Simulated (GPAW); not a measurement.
Records of electronic-structure calculations.

How TiO2 (Rutile) absorbs and reflects light. The structure is tetragonal, space group P4_2/mnm (No. 136). The conventional cell has a = 4.592 Å, b = 4.592 Å, c = 2.957 Å, α = 90.00°, β = 90.00°, γ = 90.00°. Ti has 6 O at 1.95 to 1.98 Å nearest. Nearest to O lie 3 Ti at 1.95 to 1.98 Å. Farther neighbours and most contacts between anions are not listed. The calculation used DFT, LDA, plane-wave PAW (GPAW data sets), scalar-relativistic, RPA, optical limit (and 1 further level or step) in GPAW 26.7.0, with response mesh 7×7×10, line width 0.15 eV, local field cutoff 50 eV, cutoff 500 eV, RPA kernel in one of its runs. The electronic dielectric constant ε∞, mean over x, y and z (by symmetry where fewer were run) (RPA) is 7.27 and the main peak of Im epsilon, first axis is 3.76 eV. It took 2 runs, 7 min in all on 1 thread of Arm Neoverse V1, shared host (the runs of this entry). At this level (LDA, RPA) TiO2 has a mean ε∞ = 7.27 and n = 2.65 at 1550 nm (E ∥ x), and Im ε peaks at 3.8 eV (E ∥ x). On the mesh the gap is 1.80 eV and the least direct gap 1.80 eV. In this version of GPAW the matrix elements of the optical limit are incomplete, which can lower ε − 1 by up to a tenth where first-row anions or d states rule, and shift it by more in d metals. Excitons and phonon-assisted transitions are missing; LDA gaps are as a rule too small, which pulls the onset down and ε∞ up. Distinct maxima of Im ε, read by a parabola through the highest points, lie at 3.76 eV (7.8), 4.40 eV (7.5), 7.62 eV (5.8) and 12.88 eV (1.8) for E ∥ x.

```
Ti O
1.0
     4.59220    0.00000    0.00000
     0.00000    4.59220    0.00000
     0.00000    0.00000    2.95740
Ti O
2 4
Cartesian
  2.2961 2.2961 1.4787
  0.0000 0.0000 0.0000
  3.6965 0.8957 1.4787
  3.1918 3.1918 0.0000
  0.8957 3.6965 1.4787
  1.4004 1.4004 0.0000
```

[Machine, clock and banner lines and Python warnings are left out of the logs.]

[Logs are printed without paths, hosts, clocks, repeated set-up lines and the standing remarks that a program may print on its own settings, such as how far it seeks lower states.]

[Hosts, paths, dates, database ids (printed as entryN), source tags and the programs' standing remarks are cut or masked in the printed files.]
